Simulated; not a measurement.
# SnSb (F-43m): phonons and vibrational spectra, part 2 of 2

Aim: the vibrations of SnSb (F-43m), their spectra, and whether the structure is stable.

DFT PBEsol, scalar-relativistic, plane waves, PAW; PAW set soft_1.

So far. Step 3 (Tight relaxation): The forces vanish by symmetry and the pressure is 0.000 GPa, within the tolerances set. The cell now holds 38.82 Å³/atom. The relaxed cell has a = 6.772 Å (conventional setting).

## Step 4: Modes at Γ

The zone centre comes first: it holds the modes that light can see, as far as symmetry allows. No field response is asked, since the mesh shows no gap.

Input file input.yaml:

```yaml
crystal:
  lattice:
    - [0.0, 3.3859000584, 3.3859000584]
    - [3.3859000584, 0.0, 3.3859000584]
    - [3.3859000584, 3.3859000584, 0.0]
  atoms:
    - { symbol: Sn, position: [0.0, 0.0, 0.0] }
    - { symbol: Sb, position: [0.75, 0.75, 0.75] }
kpoints:
  mp_grid: { grid: [12, 12, 12] }
hamiltonian:
  xc: pbesol
  pseudopotentials: { kind: paw, paw: { folder: soft_1 }, xc_functional: pbe }
scf:
  occupations: { method: methfessel_paxton, width: 0.2 }
output:
  eigenvalues: true
phonons:
  method: dfpt
```

The run is started by

```bash
$ dft run input.yaml --threads 4 --pin off --max-ram 10240MiB --backend cpu --events-out ev --progress --plain --runs-dir out
```

Numbers of over 12 decimals in the logs are rounded to 6 here.

The log of the run:

```text
zone centre: on kpoints.mp_grid the ground state, and the responses unless they are solved on pairs of k-points, stand on 163 of the mesh's 1728 k-points, reduced under 8 symmetry operations, with k and −k counted as one. Each operation leaves every solved displacement unchanged or reverses it
[...]
Crystal: 2 atoms, lattice volume = 77.634 Å³
Basis set: ecut = 420 eV, 1471 PW (Γ), exchange–correlation on 72×72×72 points (8 copies of the dense FFT grid, shifted against one another)
Bands: 19, of which v1, the nominal top of the filled ones, is band 15 counted from 1 (14 counted from 0)
Symmetry: 24 space group operations
k-points: 163 of 1728 (irreducible under 8 space group operations, time reversal used)
[...]
SCF iter   1: F=—  HF=-12357.554858 eV  |F-HF|=—  |Δ(HF+E_count)|=         —  Δρ=1.54e-2  dr2=2.14e-1  ethr=3.10e-3  ⟨swp⟩=5.9  Hψ=16111  notcnv=0
[...]
SCF iter  10: F=-12357.504799 eV  HF=-12357.504799 eV  |F-HF|=3.64e-12  |Δ(HF+E_count)|=  6.73e-11  S|Δr|=    0.00e0  Δρ=5.09e-8  dr2=5.31e-12  ethr=1.00e-12  ⟨swp⟩=6.7  Hψ=13623  notcnv=0
SCF 1 converged in 10 iterations: F = -12357.504799 eV  dr2 = 5.31e-12
[...]
DFPT response loops at Γ: preconditioner auto → Kerker (q_TF=auto, 2.315 Å⁻¹) (partly filled bands, converged f_vac=0.116); β = 1.00, the filter's whole step (`scf.mixing.beta` (0.50) is not read by the response loops under this deck's `scf.mixing.preconditioner`; to damp them name `kerker` or `kerker_dos`, under which they read `scf.mixing.beta`, and type it under 1.00, their step now; both keys bind the ground state too); Broyden in place of MSR1
SCF converged after 10 iterations
[...]
Free energy (F): -12357.504799 eV
[...]
Internal energy: -12357.501835 eV  (E = F + TS)
E sigma→0 (E₀):  -12357.504058 eV
Entropy (-TS):   -0.002964 eV (-1.482 meV/atom)
Fermi energy:    6.936993 eV
[...]
--- Band table (eV; the first three rows and the last of 163) ---
  k-point 0: bands = [... 11 lower, 3.4377, 5.5527, 5.5527, 5.5527, 8.0179, 8.0179, 8.0179, 10.9056]
  k-point 1: bands = [... 11 lower, 3.0531, 5.4635, 5.4635, 5.6862, 8.1447, 8.1447, 8.1490, 11.2136]
  k-point 2: bands = [... 11 lower, 2.2473, 5.2561, 5.2561, 5.7525, 8.4394, 8.4394, 8.6604, 11.8981]
  k-point 162: bands = [... 11 lower, -0.9224, 3.2214, 3.2889, 8.3237, 8.8681, 9.5912, 10.1167, 13.5929]
--- Phonons (Γ-DFPT): 2 representative perturbations + reference, on 163 of 1728 k-points (Σ response iterations 6) ---
  k mesh reduced under 8 symmetry operations, with k and −k counted as one. Each operation leaves every solved displacement unchanged or reverses it
  ASR residual: 5.171e-5 → 0.000e0 eV/Å²; symmetrization residual: 2.737e-5 eV/Å²
  ASR residual per site (eV/Å²): 5.00e-5 5.17e-5
  Γ frequencies (cm⁻¹): 0.00 0.00 0.00 136.69 136.69 136.69
  non-analytic LO–TO correction: not included (Born effective charges unavailable; polar crystals: no LO–TO splitting at Γ)
```

Elapsed: 25 s, on 4 threads of Arm Neoverse V1, shared host; peak memory 0.95 GiB.

In the SCF lines HF is the Harris–Foulkes energy and dr2 the Hartree energy of the density residual, in eV; the loop may stop once dr2 is under the threshold and the program's other checks hold. Hψ counts applications of the Hamiltonian.

Numbers from this step:

```
sum-rule residual before enforcement                    : 5.17e-5 eV/Å²
point group                                             : -43m
highest optical mode at the zone centre (no LO-TO term) : 136.7 cm⁻¹
lowest optical zone-centre mode                         : 136.7 cm⁻¹
```

Patterns of degenerate modes are one choice out of their space. Modes at Γ, with each element's share of the kinetic energy:

| mode | frequency (cm⁻¹) | symmetry | Sn % | Sb % |
| --- | --- | --- | --- | --- |
| 1 | 0.0 | acoustic | 49 | 51 |
| 2 | 0.0 | acoustic | 49 | 51 |
| 3 | 0.0 | acoustic | 49 | 51 |
| 4 | 136.7 | T2 | 51 | 49 |
| 5 | 136.7 | T2 | 51 | 49 |
| 6 | 136.7 | T2 | 51 | 49 |

Displacements in mode 4 (136.7 cm⁻¹), the largest set to 1:
```
Sn1  0.00  1.00  0.00
Sb2  0.00 -0.97  0.00
```

Before it was imposed, the acoustic sum rule was missed by 5.2e-5 eV/Å². Small misses are needed for a sound result but don't prove that mesh and cutoff are converged. The lowest optical mode is real, 137 cm⁻¹.

## Step 5: Response at finite wavevector

Stability and thermal properties need the whole zone. Linear response on a 4×4×4 q mesh gives force constants as far as a supercell of that size would.

input.yaml, as its differences from that of step 4:

```diff
@@ -19 +19,8 @@
   method: dfpt
+  qmesh: [4, 4, 4]
+  temperatures: { t_max: 1000, t_step: 50 }
+  qpath:
+    path:
+      - [[0.0, 0.0, 0.0], [-0.5, -0.5, 0.0], [-0.375, -0.375, 0.25]]
+      - [[-0.375, 0.0, 0.375], [0.0, 0.0, 0.0], [0.0, 0.0, 0.5], [-0.5, -0.25, 0.25], [-0.5, -0.5, 0.0]]
+    npoints: 10
```

The log of the run:

```text
[...]
Crystal: 2 atoms, lattice volume = 77.634 Å³
Basis set: ecut = 420 eV, 1471 PW (Γ), exchange–correlation on 72×72×72 points (8 copies of the dense FFT grid, shifted against one another)
Bands: 19, of which v1, the nominal top of the filled ones, is band 15 counted from 1 (14 counted from 0)
Symmetry: 24 space group operations
k-points: 72 of 1728 (time reversal used)
[...]
SCF iter   1: F=—  HF=-12357.554854 eV  |F-HF|=—  |Δ(HF+E_count)|=         —  Δρ=1.54e-2  dr2=2.14e-1  ethr=3.10e-3  ⟨swp⟩=5.8  Hψ=7085  notcnv=0
[...]
SCF iter  10: F=-12357.504799 eV  HF=-12357.504799 eV  |F-HF|=5.46e-12  |Δ(HF+E_count)|=  7.46e-11  S|Δr|=    0.00e0  Δρ=5.05e-8  dr2=5.23e-12  ethr=1.00e-12  ⟨swp⟩=6.6  Hψ=6054  notcnv=0
SCF 1 converged in 10 iterations: F = -12357.504799 eV  dr2 = 5.23e-12
[...]
phonons: the bands overlap, so this run is a metal and interpolates without the dipole-dipole term. If the crystal is really an insulator or semiconductor, its LO-TO splitting is missing
NSCF: frozen V_eff on 72 k-points
WARN: eigensolver did not converge in 5 slots of this pass, the one above among them; of largest residual over every band (k=15): 1 band(s) unlocked (lowest unlocked band 18, counted from 0; max residual 1.86e-5 eV among the unlocked bands, 1.86e-5 eV over every band); of lowest unlocked band (k=15): band 18
[...]
DFPT response loops at q = (0, 0, 0) (fractional): preconditioner auto → Kerker (q_TF=auto, 2.315 Å⁻¹) (partly filled bands, converged f_vac=0.116); β = 1.00, the filter's whole step (`scf.mixing.beta` (0.50) is not read by the response loops under this deck's `scf.mixing.preconditioner`; to damp them name `kerker` or `kerker_dos`, under which they read `scf.mixing.beta`, and type it under 1.00, their step now; both keys bind the ground state too); Broyden in place of MSR1
[...]
SCF converged after 10 iterations
[...]
Free energy (F): -12357.504799 eV
[...]
Internal energy: -12357.501835 eV  (E = F + TS)
E sigma→0 (E₀):  -12357.504058 eV
Entropy (-TS):   -0.002964 eV (-1.482 meV/atom)
Fermi energy:    6.936993 eV
[...]
--- Band table (eV; the first three rows and the last of 72) ---
  k-point 0: bands = [... 11 lower, 3.4377, 5.5527, 5.5527, 5.5527, 8.0179, 8.0179, 8.0179, 10.9056]
  k-point 1: bands = [... 11 lower, 3.0531, 5.4635, 5.4635, 5.6862, 8.1447, 8.1447, 8.1490, 11.2136]
  k-point 2: bands = [... 11 lower, 2.2473, 5.2561, 5.2561, 5.7525, 8.4394, 8.4394, 8.6604, 11.8981]
  k-point 71: bands = [... 11 lower, -0.9224, 3.2214, 3.2889, 8.3237, 8.8681, 9.5912, 10.1167, 13.5929]
--- Phonons (Γ-DFPT): 2 representative perturbations + reference (Σ response iterations 6) ---
  ASR residual: 4.476e-5 → 0.000e0 eV/Å²; symmetrization residual: 2.640e-5 eV/Å²
  ASR residual per site (eV/Å²): 4.48e-5 4.42e-5
  Γ frequencies (cm⁻¹): 0.00 0.00 0.00 136.69 136.69 136.69
--- Phonons (arbitrary-q DFPT): 8 irreducible q on the 4×4×4 mesh ---
  q = [0.0000, 0.0000, 0.0000] (star 1, of the zone-centre solve; hermiticity 1.28e-5, symmetrization 2.78e-12): -0.00 0.00 0.00 136.69 136.69 136.69
  q = [0.0000, 0.0000, 0.2500] (star 8, 2 solved perturbations on 936 of 1728 k-point pairs; hermiticity 1.09e-5, symmetrization 6.65e-12): -13.63 -13.63 16.09 131.73 141.03 141.03
[...]
q = [0.0000, 0.2500, 0.2500] (star 6, 4 solved perturbations in 1608 linear systems a pass and spin channel, the states on 510 of 1728 k-point pairs; hermiticity 8.75e-6, symmetrization 1.37e-12): -25.51 -25.51 39.18 113.65 143.67 143.67
[...]
sum rule: each row above includes the acoustic sum rule's correction from the zone centre's row sums; it moved no ω² by more than (0.32 cm⁻¹)²
  mesh force constants: q→R imaginary residual 6.54e-18; ASR residual 4.476e-5 → 0.000e0 eV/Å²; symmetrization residual 3.553e-15 eV/Å²
  interpolated dispersion: 62 rows × 6 modes
  density of states and harmonic sums: on the 16×16×16 q-mesh, interpolated from the force constants of a 4×4×4 supercell (no non-analytic term)
  largest difference from the sums on the solved wave vectors: F 8.18e-2 eV, S 1.01e-4 and C_V 1.94e-5 eV/K
  zero-point energy: 0.026897 eV/cell   skipped modes (ω ≤ 0): 247, of them read as no rigid motion or as one in doubt: 244 (1.696e0 modes/cell left out, lowest -37.94 cm⁻¹)   left out of the sums: 2.83e-1 of the cell's modes: C_V's classical limit lies that fraction below 3 k_B per atom; for a crystal, a wire or a layer, F and S can be off by more, and a phonons.interpolated_qmesh denser along its periods is the remedy for the sampling
```

Wall time 11 min (4 threads); peak memory 5.4 GiB; 42 min of CPU time.

Numbers from this step:

| Property | Result |
| --- | --- |
| sum-rule residual before enforcement | 4.48e-5 eV/Å² |
| lowest frequency on the path | -38.04 cm⁻¹ |
| highest frequency on the path or at a solved wavevector | 144.9 cm⁻¹ |
| lowest mode on the q mesh (acoustic modes at Γ apart) | -35.6 cm⁻¹ |

Frequencies (cm⁻¹) solved at each irreducible wavevector; negative means imaginary. Frequencies by wavevector, by row:

| q in reciprocal lattice units | star | mode 1 | mode 2 | mode 3 | mode 4 | mode 5 | mode 6 |
| --- | --- | --- | --- | --- | --- | --- | --- |
| 0 0 0 | 1 | 0 | 0 | 0 | 136.7 | 136.7 | 136.7 |
| 0 0 0.25 | 8 | -13.6 | -13.6 | 16.1 | 131.7 | 141 | 141 |
| 0 0 -0.5 | 4 | -14.8 | -14.8 | 73.8 | 92.9 | 140.2 | 140.2 |
| 0 0.25 0.25 | 6 | -25.5 | -25.5 | 39.2 | 113.7 | 143.7 | 143.7 |
| 0 0.25 -0.5 | 24 | -24.8 | -21.4 | 63 | 104.8 | 125 | 134.1 |
| 0 0.25 -0.25 | 12 | -35.6 | -19.1 | 49.1 | 116 | 122.3 | 138.6 |
| 0 -0.5 -0.5 | 3 | 22.6 | 22.6 | 68.5 | 107.2 | 128.4 | 128.4 |
| 0.25 -0.5 -0.25 | 6 | -32.7 | -16.6 | 68.5 | 112.3 | 117.3 | 121 |

Interpolated from a 4×4×4 q mesh. Phonon branches along the path, in cm⁻¹:

| point | branch 1 | branch 2 | branch 3 | branch 4 | branch 5 | branch 6 |
| --- | --- | --- | --- | --- | --- | --- |
| Γ | 0 | 0 | 0 | 137 | 137 | 137 |
| halfway | -26 | -26 | 39 | 114 | 144 | 144 |
| X | 23 | 23 | 68 | 107 | 128 | 128 |
| halfway | 12 | 16 | 68 | 109 | 123 | 129 |
| U | -23 | 13 | 61 | 109 | 114 | 132 |
| jump to K | -23 | 13 | 61 | 109 | 114 | 132 |
| halfway | -38 | 7 | 37 | 127 | 135 | 139 |
| Γ | 0 | 0 | 0 | 137 | 137 | 137 |
| halfway | -14 | -14 | 16 | 132 | 141 | 141 |
| L | -15 | -15 | 74 | 93 | 140 | 140 |
| halfway | -33 | -8 | 64 | 99 | 126 | 134 |
| W | -33 | -17 | 68 | 112 | 117 | 121 |
| halfway | -18 | 11 | 69 | 110 | 123 | 125 |
| X | 23 | 23 | 68 | 107 | 128 | 128 |

The phonon branches as a text plot (rows in cm⁻¹):

```
    141 | *******            *********   ************
    133 |***     ***    *****   *********  **      *****
    126 |   *       ****       **            *        ****  *****
    118 |    **         **  ****              *         ******
    111 |      **   ***********                *         ********
    103 |        ***                                   **
     95 |                                       *******
     88 |
     80 |
     73 |                                        ****       ****
     65 |         *********                     *    *******    *
     57 |        *         **                  *
     50 |       *            **
     42 |      *               *              *
     34 |    **                 *            *
     27 |                        *
     19 |   *       ****                    *           *     ***
     12 |  *      **   ****      ****                  *
      4 | *                     *    *                       *
     -4 |*                 *         *****
    -11 | *      *      *      *    **  ******  **    *  *  * *
    -19 |  **   *        *   **     *     *   **  ****    **
    -27 |    ***          ***     **                **      **
    -34 |                    *****                    ******
         Γ           X  U|K            Γ         L        W     X
```

Tetrahedra on a 16×16×16 mesh, mean over bins of 2 cm-1. Interpolated from a 4×4×4 q mesh. Phonon density of states against wavenumber; read off at these points:

| wavenumber (cm⁻¹) | phonon density of states (1/cm⁻¹/cell) |
| --- | --- |
| -39.0 | 1.0e-5 |
| -33.0 | 0.0595 |
| -27.0 | 0.0680 |
| -19.0 | 0.0818 |
| -13.0 | 0.0277 |
| -7.0 | 0.0153 |
| -1.0 | 0.0129 |
| 5.0 | 0.0130 |
| 11.0 | 0.0262 |
| 13.0 | 0.0356 |
| 19.0 | 0.00823 |
| 25.0 | 0.00438 |
| 31.0 | 0.00578 |
| 37.0 | 0.00738 |
| 43.0 | 0.01 |
| 49.0 | 0.0143 |
| 57.0 | 0.0314 |
| 63.0 | 0.0739 |
| 69.0 | 0.0146 |
| 75.0 | 0 |
| 81.0 | 0 |
| 87.0 | 0 |
| 95.0 | 0.00684 |
| 101.0 | 0.0202 |
| 107.0 | 0.0660 |
| 109.0 | 0.107 |
| 113.0 | 0.0240 |
| 119.0 | 0.0535 |
| 125.0 | 0.0621 |
| 133.0 | 0.0920 |
| 139.0 | 0.143 |
| 145.0 | 0.00351 |

Phonopy on the run's constants, 15x15x15 mesh, Gaussian sigma 2.0 cm-1. Interpolated from a 4×4×4 q mesh. The partial phonon density of states by wavenumber; read off at these points; values in 1/cm⁻¹/cell:

| wavenumber (cm⁻¹) | Sb | Sn |
| --- | --- | --- |
| -45.0 | 6.2e-6 | 6.2e-6 |
| -40.0 | 0.00378 | 0.00263 |
| -35.0 | 0.0280 | 0.0198 |
| -30.0 | 0.0353 | 0.0271 |
| -25.0 | 0.0390 | 0.0326 |
| -23.6 | 0.0413 | 0.0348 |
| -20.0 | 0.0366 | 0.0311 |
| -15.0 | 0.0301 | 0.0251 |
| -10.0 | 0.0106 | 0.00839 |
| -5.0 | 0.00799 | 0.00633 |
| 0.0 | 0.00169 | 0.00127 |
| 5.0 | 0.00142 | 0.00116 |
| 10.0 | 0.0141 | 0.0105 |
| 13.0 | 0.0205 | 0.0152 |
| 15.0 | 0.0172 | 0.0127 |
| 20.0 | 0.00482 | 0.00379 |
| 25.0 | 0.00313 | 0.00216 |
| 30.0 | 0.00270 | 0.00163 |
| 35.0 | 0.00482 | 0.00273 |
| 40.0 | 0.00578 | 0.00285 |
| 45.0 | 0.00762 | 0.00327 |
| 50.0 | 0.0113 | 0.00398 |
| 55.0 | 0.0204 | 0.00492 |
| 60.0 | 0.0418 | 0.00472 |
| 62.6 | 0.0528 | 0.00371 |
| 65.0 | 0.0466 | 0.00234 |
| 70.0 | 0.0137 | 4.6e-4 |
| 75.0 | 7.3e-4 | 2.9e-5 |
| 80.0 | 0 | 0 |
| 85.0 | 0 | 0 |
| 90.0 | 1.0e-5 | 3.8e-4 |
| 95.0 | 4.4e-4 | 0.00773 |
| 100.0 | 0.00176 | 0.0167 |
| 105.0 | 0.00437 | 0.0366 |
| 108.3 | 0.00698 | 0.0653 |
| 110.0 | 0.00722 | 0.0590 |
| 115.0 | 0.0112 | 0.0272 |
| 120.0 | 0.0183 | 0.0330 |
| 125.0 | 0.0250 | 0.0376 |
| 130.0 | 0.0365 | 0.0482 |
| 135.0 | 0.0448 | 0.0544 |
| 138.3 | 0.0546 | 0.0625 |
| 140.0 | 0.0519 | 0.0583 |
| 145.0 | 0.00961 | 0.0106 |
| 150.0 | 5.8e-5 | 6.8e-5 |
| 155.0 | 0 | 0 |

Second derivatives of the energy by pair, one row for each kind of neighbour of each atom listed. Each entry sums the pair over the periodic images of the supercell that the q mesh stands for, and in a polar crystal it holds the long-range dipole part too. Force constants by pair, by row:

| atom | neighbour | distance (Å) | third of the trace (eV/Å²) | along the pair's line (eV/Å²) |
| --- | --- | --- | --- | --- |
| Sn1 | itself | 0 | 4.31 | – |
| Sn1 | Sb | 2.932 | -1.246 | -2.865 |
| Sn1 | Sn | 4.788 | 0.0209 | 0.001 |
| Sn1 | Sb | 5.615 | 0.0661 | 0.0696 |
| Sn1 | Sn | 6.772 | 0.0105 | -0.0041 |
| Sn1 | Sb | 7.379 | -0.0186 | -0.0964 |
| Sb2 | itself | 0 | 3.015 | – |
| Sb2 | Sn | 2.932 | -1.246 | -2.865 |
| Sb2 | Sb | 4.788 | 0.128 | 0.3455 |
| Sb2 | Sn | 5.615 | 0.0661 | 0.0696 |
| Sb2 | Sb | 6.772 | -0.0138 | -0.0504 |
| Sb2 | Sn | 7.379 | -0.0186 | -0.0964 |

Symmetry leaves 8 wavevectors to solve. The lowest mode among them, the acoustic zeros apart, lies at q = (0, 0.25, -0.25) and is imaginary, 35.6i cm⁻¹, so the energy falls along it.

## Step 6: Isotope substitution, element Sb, natural mass 121.76 amu

An isotope changes the mass and not the force constants, so no new electronic calculation is needed; the shifts show which modes move this element.

The same force constants with the mass of Sb changed from 121.760 to 122.904 u (phonopy, no LO-TO term). Both lists are sorted by frequency; levels can cross, so a row need not hold one and the same mode. Modes under 3 cm⁻¹ are left out. Isotope shifts, by row:

| q | rank | natural mass (cm⁻¹) | changed mass (cm⁻¹) |
| --- | --- | --- | --- |
| 0 0 0 | 4 | 136.7 | 136.4 |
| 0 0 0 | 5 | 136.7 | 136.4 |
| 0 0 0 | 6 | 136.7 | 136.4 |
| 0 0 0.25 | 1 | -13.63 | -13.6 |
| 0 0 0.25 | 2 | -13.63 | -13.6 |
| 0 0 0.25 | 3 | 16.09 | 16.04 |
| 0 0 0.25 | 4 | 131.7 | 131.5 |
| 0 0 0.25 | 5 | 141 | 140.7 |
| 0 0 0.25 | 6 | 141 | 140.7 |
| 0 0 -0.5 | 1 | -14.81 | -14.77 |
| 0 0 -0.5 | 2 | -14.81 | -14.77 |
| 0 0 -0.5 | 3 | 73.85 | 73.52 |
| 0 0 -0.5 | 4 | 92.9 | 92.89 |
| 0 0 -0.5 | 5 | 140.2 | 139.8 |
| 0 0 -0.5 | 6 | 140.2 | 139.8 |
| 0 0.25 0.25 | 1 | -25.51 | -25.45 |
| 0 0.25 0.25 | 2 | -25.51 | -25.45 |
| 0 0.25 0.25 | 3 | 39.18 | 39.04 |
| 0 0.25 0.25 | 4 | 113.7 | 113.5 |
| 0 0.25 0.25 | 5 | 143.7 | 143.4 |
| 0 0.25 0.25 | 6 | 143.7 | 143.4 |

A mode of this element alone would shift by -0.47 %. The highest zone-centre frequency without the field goes from 136.7 to 136.4 cm⁻¹ (-0.2 %). The product of the frequency ratios over all optical modes at Γ is 0.993; the product rule, (m/m′)^(3k/2) (M′/M)^(3/2) with k = 1 such atoms and M the mass of the cell, gives 0.993.

## Step 7: Another isotope, element Sn, natural mass 118.71 amu

The same for Sn, from 118.71 to 123.91 u.

A mode of this element alone would shift by -2.12 %. The highest zone-centre frequency without the field goes from 136.7 to 135.2 cm⁻¹ (-1.1 %). The product of the frequency ratios over all optical modes at Γ is 0.968; the product rule, (m/m′)^(3k/2) (M′/M)^(3/2) with k = 1 such atoms and M the mass of the cell, gives 0.968.

## Step 8: What came out

```json
{
  "space group after relaxation (within 0.01 Å)": "F-43m",
  "volume per atom": "38.8 Å³",
  "electronic character": "no gap on this mesh",
  "highest optical mode at the zone centre (no LO-TO term)": "137 cm⁻¹",
  "lowest optical zone-centre mode": "137 cm⁻¹",
  "lowest mode on the q mesh (acoustic modes at Γ apart)": "-35.6 cm⁻¹",
  "highest frequency on the path or at a solved wavevector": "145 cm⁻¹",
  "imaginary modes on the 4×4×4 q mesh": "yes"
}
```

In words: Modes are clearly imaginary (beyond 10i cm⁻¹) at 6 of the 8 irreducible wavevectors, most at q = (0, 0.25, -0.25) (35.6i cm⁻¹), so this structure is not a minimum of the energy. The optical modes at Γ form one degenerate level at 137 cm⁻¹. Where the functional closes the gap at Γ, the partly filled states at that one point of a Γ-centred mesh soften the zone-centre modes by up to a few per cent. With no gap, or one that is small against the smearing, the frequencies hang on the k mesh and the smearing, most of all near Kohn anomalies. The phonon runs are without spin polarisation, although the cell has an odd electron count. Spin-orbit coupling is left out, which can matter for the heavy elements here. The PAW files were made for PBE and serve the other functionals too. A phonon run warned that its eigensolver left some bands unconverged in a pass. These are harmonic frequencies at zero temperature: anharmonic shifts, linewidths and thermal expansion are left out.

[Logs are printed without paths, hosts, clocks, repeated set-up lines and the standing remarks that a program may print on its own settings, such as how far it seeks lower states.]

[Hosts, paths, dates, database ids (printed as entryN), source tags and the programs' standing remarks are cut or masked in the printed files.]
